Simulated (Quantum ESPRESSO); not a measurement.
# Magnetic state of TbTe from several starts

Aim: find out which collinear order of TbTe costs least.

Main program and level: Quantum ESPRESSO 7.5; PBE with U = 4.8 eV on Tb f (atomic projectors); plane waves with SSSP 1.3 efficiency PBE potentials, no spin-orbit coupling.

### Step 1. The structure

Symmetry: Fm-3m, No. 225, cubic system. Conventional cell: a = 6.110 Å, b = 6.110 Å, c = 6.110 Å, α = 90.00°, β = 90.00°, γ = 90.00°. Tb has 6 Te at 3.06 Å nearest. Nearest to Te lie 6 Tb at 3.06 Å. Farther neighbours and most contacts between anions are not listed.

The cell comes from the Crystallography Open Database.

### Step 2. Run 1, typed as ferro +

The signs are those of the starting moments on the seeded atoms, the atoms that are given a moment.

Contents of pw.in:

```
&CONTROL
  calculation = 'scf'
  prefix = 'pwscf'
  outdir = './tmp'
  pseudo_dir = './pseudo'
  disk_io = 'nowf'
/
&SYSTEM
  ibrav = 0
  celldm(1) = 8
  nat = 2
  ntyp = 2
  ecutwfc = 50
  ecutrho = 400
  nbnd = 22
  occupations = 'smearing'
  smearing = 'fd'
  degauss = 0.00999582
  nspin = 2
  starting_magnetization(1) = 0.3158
  starting_magnetization(2) = 0
/
&ELECTRONS
  conv_thr = 4d-09
  electron_maxstep = 150
  mixing_beta = 0.7
/
ATOMIC_SPECIES
Tb    158.9254 Tb.paw.z_19.atompaw.wentzcovitch.v1.2.upf
Te    127.6000 Te_pbe_v1.uspp.F.UPF
CELL_PARAMETERS alat
   0.0000000000000    0.7216391638415    0.7216391638415
   0.7216391638415    0.0000000000000    0.7216391638415
   0.7216391638415    0.7216391638415    0.0000000000000
ATOMIC_POSITIONS crystal
Tb      0.0000000000    0.0000000000    0.0000000000
Te      0.5000000000    0.5000000000    0.5000000000
K_POINTS automatic
6 6 6 0 0 0
HUBBARD {atomic}
U Tb-4f 4.8000
```

Launch:

```
$ OMP_NUM_THREADS=1 mpirun -n 2 pw.x -nk 2 -in pw.in > pw.out
```

What it wrote:

```text
Program PWSCF v.7.5 starts

     file Tb.paw.z_19.atompaw.wentzcovitch.v1.2.upf: wavefunction(s)  6S 0P 5D 0D 4F 0F renormalized
     Message from routine setup:
     using ibrav=0 with symmetry is DISCOURAGED, use correct ibrav instead

     K-points division:     npool     =       2
     Subspace diagonalization in iterative solution of the eigenvalue problem:

     G-vector sticks info
     --------------------
     sticks:   dense  smooth     PW     G-vecs:    dense   smooth      PW
     Sum        1813     925    271                51733    18421    2975

     Using Slab Decomposition

     bravais-lattice index     =            0
     lattice parameter (alat)  =       8.0000  a.u.
     unit-cell volume          =     384.8223 (a.u.)^3
     number of atoms/cell      =            2
     number of atomic types    =            2
     number of electrons       =        25.00
     number of Kohn-Sham states=           22
     kinetic-energy cutoff     =      50.0000  Ry
     charge density cutoff     =     400.0000  Ry
     scf convergence threshold =      4.0E-09
     mixing beta               =       0.7000
     number of iterations used =            8  plain     mixing
     Exchange-correlation= SLA  PW   PBE  PBE
                           (   1   4   3   4   0   0   0)
     Hubbard projectors: atomic
     Hubbard parameters of DFT+U (Dudarev formulation) in eV:
     U(Tb-4f) =  4.8000

     Internal variables: lda_plus_u =T, lda_plus_u_kind = 0

     Internal variables: orbital_resolved =F, hub_pot_fix =F, apply_U = F

     celldm(1)=   8.000000  celldm(2)=   0.000000  celldm(3)=   0.000000
     celldm(4)=   0.000000  celldm(5)=   0.000000  celldm(6)=   0.000000

     crystal axes: (cart. coord. in units of alat)
               a(1) = (   0.000000   0.721639   0.721639 )
               a(2) = (   0.721639   0.000000   0.721639 )
               a(3) = (   0.721639   0.721639   0.000000 )

     reciprocal axes: (cart. coord. in units 2 pi/alat)
               b(1) = ( -0.692867  0.692867  0.692867 )
               b(2) = (  0.692867 -0.692867  0.692867 )
               b(3) = (  0.692867  0.692867 -0.692867 )

     PseudoPot. # 1 for Tb read from file:
     Tb.paw.z_19.atompaw.wentzcovitch.v1.2.upf
     Pseudo is Projector augmented-wave + core cor, Zval = 19.0
     Generated using ATOMPAW code
     Shape of augmentation charge: BESSEL
     Using radial grid of 1111 points,  8 beta functions with:
                l(1) =   0
                l(2) =   0
                l(3) =   1
                l(4) =   1
                l(5) =   2
                l(6) =   2
                l(7) =   3
                l(8) =   3
     Q(r) pseudized with 0 coefficients

     PseudoPot. # 2 for Te read from file:
     Te_pbe_v1.uspp.F.UPF
     Pseudo is Ultrasoft + core correction, Zval =  6.0
     Generated by new atomic code, or converted to UPF format
     Using radial grid of  891 points,  5 beta functions with:
                l(1) =   0
                l(2) =   0
                l(3) =   1
                l(4) =   1
                l(5) =   2
     Q(r) pseudized with  6 coefficients,  rinner =    1.800   1.800   1.800
                                                       1.800   1.800

     atomic species   valence    mass     pseudopotential
     Tb               19.00   158.92540     Tb( 1.00)
     Te                6.00   127.60000     Te( 1.00)

     Starting magnetic structure
     atomic species   magnetization
     Tb              0.316
     Te              0.000

     48 Sym. Ops., with inversion, found

   Cartesian axes

     site n.     atom                  positions (alat units)
         1        Tb     tau(   1) = (   0.0000000   0.0000000   0.0000000  )
         2        Te     tau(   2) = (   0.7216392   0.7216392   0.7216392  )

     number of k points=    16  Fermi-Dirac smearing, width (Ry)=  0.0100
                       cart. coord. in units 2pi/alat
        k(    1) = (   0.0000000   0.0000000   0.0000000), wk =   0.0046296
        k(    2) = (   0.1154778   0.1154778  -0.1154778), wk =   0.0370370
        k(    3) = (   0.2309557   0.2309557  -0.2309557), wk =   0.0370370
        k(    4) = (  -0.3464335  -0.3464335   0.3464335), wk =   0.0185185
        k(    5) = (   0.2309557  -0.0000000   0.0000000), wk =   0.0277778
        [... 11 further k-points ...]

     Dense  grid:    51733 G-vectors     FFT dimensions: (  54,  54,  54)

     Smooth grid:    18421 G-vectors     FFT dimensions: (  40,  40,  40)

     Generating pointlists ...
     new r_m :   0.2977 (alat units)  2.3814 (a.u.) for type    1
     new r_m :   0.2977 (alat units)  2.3814 (a.u.) for type    2

     Initial potential from superposition of free atoms

     starting charge      24.9954, renormalised to      25.0000

     STARTING HUBBARD OCCUPATIONS:

     =================== HUBBARD OCCUPATIONS ===================
     ------------------------ ATOM    1 ------------------------
     Tr[ns(  1)] (up, down, total) =   7.00000  1.00000  8.00000
     Atomic magnetic moment for atom   1 =   6.00000
     [... lines left out ...]
     Number of occupied Hubbard levels =    8.0000

     Atomic wfc used for Hubbard projectors are NOT orthogonalized

     Starting wfcs are   36 randomized atomic wfcs
     Checking if some PAW data can be deallocated...

     Self-consistent Calculation

     iteration #  1     ecut=    50.00 Ry     beta= 0.70
     Davidson diagonalization with overlap
     ethr =  1.00E-02,  avg # of iterations =  6.2

     =================== HUBBARD OCCUPATIONS ===================
     ------------------------ ATOM    1 ------------------------
     Tr[ns(  1)] (up, down, total) =   7.01373  1.84511  8.85884
     Atomic magnetic moment for atom   1 =   5.16861
     [... lines left out ...]
     Number of occupied Hubbard levels =    8.8588

     total energy              =    -755.01175338 Ry
     estimated scf accuracy    <       0.32546531 Ry

     total magnetization       =     5.36 Bohr mag/cell
     absolute magnetization    =     5.55 Bohr mag/cell

     iteration #  2     ecut=    50.00 Ry     beta= 0.70
     Davidson diagonalization with overlap
     ethr =  1.30E-03,  avg # of iterations =  5.1

     total energy              =    -754.97732850 Ry
     estimated scf accuracy    <       3.74109134 Ry

     total magnetization       =     6.96 Bohr mag/cell
     absolute magnetization    =     7.04 Bohr mag/cell

     iteration #  3     ecut=    50.00 Ry     beta= 0.70
     Davidson diagonalization with overlap
     ethr =  1.30E-03,  avg # of iterations =  3.2

     total energy              =    -755.29973098 Ry
     estimated scf accuracy    <       0.42676722 Ry

     total magnetization       =     6.78 Bohr mag/cell
     absolute magnetization    =     6.87 Bohr mag/cell

     [... further iterations left out ...]

     iteration # 10     ecut=    50.00 Ry     beta= 0.70
     Davidson diagonalization with overlap
     ethr =  1.84E-09,  avg # of iterations =  3.2

     total energy              =    -755.36785691 Ry
     estimated scf accuracy    <       0.00000195 Ry

     total magnetization       =     5.75 Bohr mag/cell
     absolute magnetization    =     5.84 Bohr mag/cell

     iteration # 11     ecut=    50.00 Ry     beta= 0.70
     Davidson diagonalization with overlap
     ethr =  1.84E-09,  avg # of iterations =  2.4

     total energy              =    -755.36785728 Ry
     estimated scf accuracy    <       0.00000004 Ry

     total magnetization       =     5.75 Bohr mag/cell
     absolute magnetization    =     5.84 Bohr mag/cell

     iteration # 12     ecut=    50.00 Ry     beta= 0.70
     Davidson diagonalization with overlap
     ethr =  1.57E-10,  avg # of iterations =  2.2

     total energy              =    -755.36785728 Ry
     estimated scf accuracy    <       0.00000024 Ry

     total magnetization       =     5.75 Bohr mag/cell
     absolute magnetization    =     5.83 Bohr mag/cell

     iteration # 13     ecut=    50.00 Ry     beta= 0.70
     Davidson diagonalization with overlap
     ethr =  1.57E-10,  avg # of iterations =  2.0

     Magnetic moment per site  (integrated on atomic sphere of radius R)
     atom   1 (R=0.298)  charge= 16.7866  magn=  5.7494
     atom   2 (R=0.298)  charge=  4.2510  magn= -0.0297

     End of self-consistent calculation

     =================== HUBBARD OCCUPATIONS ===================
     ------------------------ ATOM    1 ------------------------
     Tr[ns(  1)] (up, down, total) =   7.01230  1.31922  8.33152
     Atomic magnetic moment for atom   1 =   5.69308
     [... lines left out ...]
     Number of occupied Hubbard levels =    8.3315

     [... lines left out ...]
     the Fermi energy is    12.0552 ev

!    total energy              =    -755.36785731 Ry
     estimated scf accuracy    <          2.5E-09 Ry
     smearing contrib. (-TS)   =      -0.02133112 Ry
     internal energy E=F+TS    =    -755.34652619 Ry

     The total energy is F=E-TS. E is the sum of the following terms:
     one-electron contribution =    -152.93262013 Ry
     hartree contribution      =      90.72973351 Ry
     xc contribution           =     -40.45008222 Ry
     ewald contribution        =    -179.16237131 Ry
     Hubbard energy            =       0.12976596 Ry
     one-center paw contrib.   =    -473.66095200 Ry

     total magnetization       =     5.75 Bohr mag/cell
     absolute magnetization    =     5.84 Bohr mag/cell

     convergence has been achieved in  13 iterations

=------------------------------------------------------------------------------=
   JOB DONE.
=------------------------------------------------------------------------------=
```

Wall time 61 s (2 MPI ranks of Arm Neoverse V1, shared host); peak memory 0.65 GiB; 2 min of CPU time.

Spin moment in the atom's sphere by atom:

```csv
atom,spin moment in the atom's sphere (μB)
Tb1,5.75
Te2,-0.03
```

Read from the output:

| Item | Value |
| --- | --- |
| smearing term TS | 0.2902 eV |
| magnetization | 5.752 μB |
| absolute magnetization | 5.835 μB |
| final state | ferromagnetic |

Spin density in the ac plane of the conventional cell at fractional y = 0.000, with atoms of Tb and Te within 0.2 Å of it.

Values in e/Å³, 9 rows by 16 columns, each cell a mean:
```
4.3 1.8 0.2 0.0 0.0 0.0 0.0 0.0 0.0 0.0 0.0 0.0 0.0 0.0 0.8 3.4
0.0 0.0 0.0 0.0 0.0 0.0 0.0 0.0 0.0 0.0 0.0 0.0 0.0 0.0 0.0 0.0
0.0 0.0 0.0 0.0 0.0 0.0 0.0 0.0 0.0 0.0 0.0 0.0 0.0 0.0 0.0 0.0
0.0 0.0 0.0 0.0 0.0 0.0 0.4 1.9 2.4 1.0 0.1 0.0 0.0 0.0 0.0 0.0
0.0 0.0 0.0 0.0 0.0 0.0 1.3 5.9 7.6 3.1 0.3 0.0 0.0 0.0 0.0 0.0
0.0 0.0 0.0 0.0 0.0 0.0 0.2 0.8 1.0 0.4 0.1 0.0 0.0 0.0 0.0 0.0
0.0 0.0 0.0 0.0 0.0 0.0 0.0 0.0 0.0 0.0 0.0 0.0 0.0 0.0 0.0 0.0
0.3 0.1 0.0 0.0 0.0 0.0 0.0 0.0 0.0 0.0 0.0 0.0 0.0 0.0 0.1 0.2
6.3 2.6 0.2 0.0 0.0 0.0 0.0 0.0 0.0 0.0 0.0 0.0 0.0 0.0 1.1 4.9
```
Columns run along a (6.1 Å), rows up along c (6.1 Å), edges of the conventional cell, whose origin can differ from the input's. Atoms in or near the plane, at fractional coordinates: Tb at (0.00, 0.00), Tb at (0.50, 0.50), Te at (0.50, 0.00), Te at (0.00, 0.50).

Valence density in the ac plane of the conventional cell at fractional y = 0.000, with atoms of Tb and Te within 0.2 Å of it. It is the smooth field of the valence electrons, not physical close to the nuclei.

Ten steps, logarithmic in the rise over the least value, from '0' (0 e/Å³) to '9' (15 e/Å³), each cell a mean:
```
98521221112211379
76311122222210247
43100112222100023
11000011111000001
11100001110000011
22110013432000122
22210136774201222
11221258997311221
11221258997411221
12221147886311221
22210024553101122
22100001221000112
11000001110000011
21000012221100012
54200122222110135
87411222112211368
98521221112211479
```
Columns run along a (6.1 Å), rows up along c (6.1 Å), edges of the conventional cell, whose origin can differ from the input's. Atoms in or near the plane, at fractional coordinates: Tb at (0.00, 0.00), Tb at (0.50, 0.50), Te at (0.50, 0.00), Te at (0.00, 0.50).

[end of part 1 of 3]

[Logs and program files are shortened in this print: banners, set-up blocks, solver, clock and traceback lines can be left out without a mark of their own.]

[Logs are printed without paths, hosts, clocks, repeated set-up lines and the standing remarks that a program may print on its own settings, such as how far it seeks lower states.]

[Hosts, paths, dates, database ids (printed as entryN), source tags and the programs' standing remarks are cut or masked in the printed files.]

[Where a cell is said to come from a database of computed structures, the database is the Materials Project.]
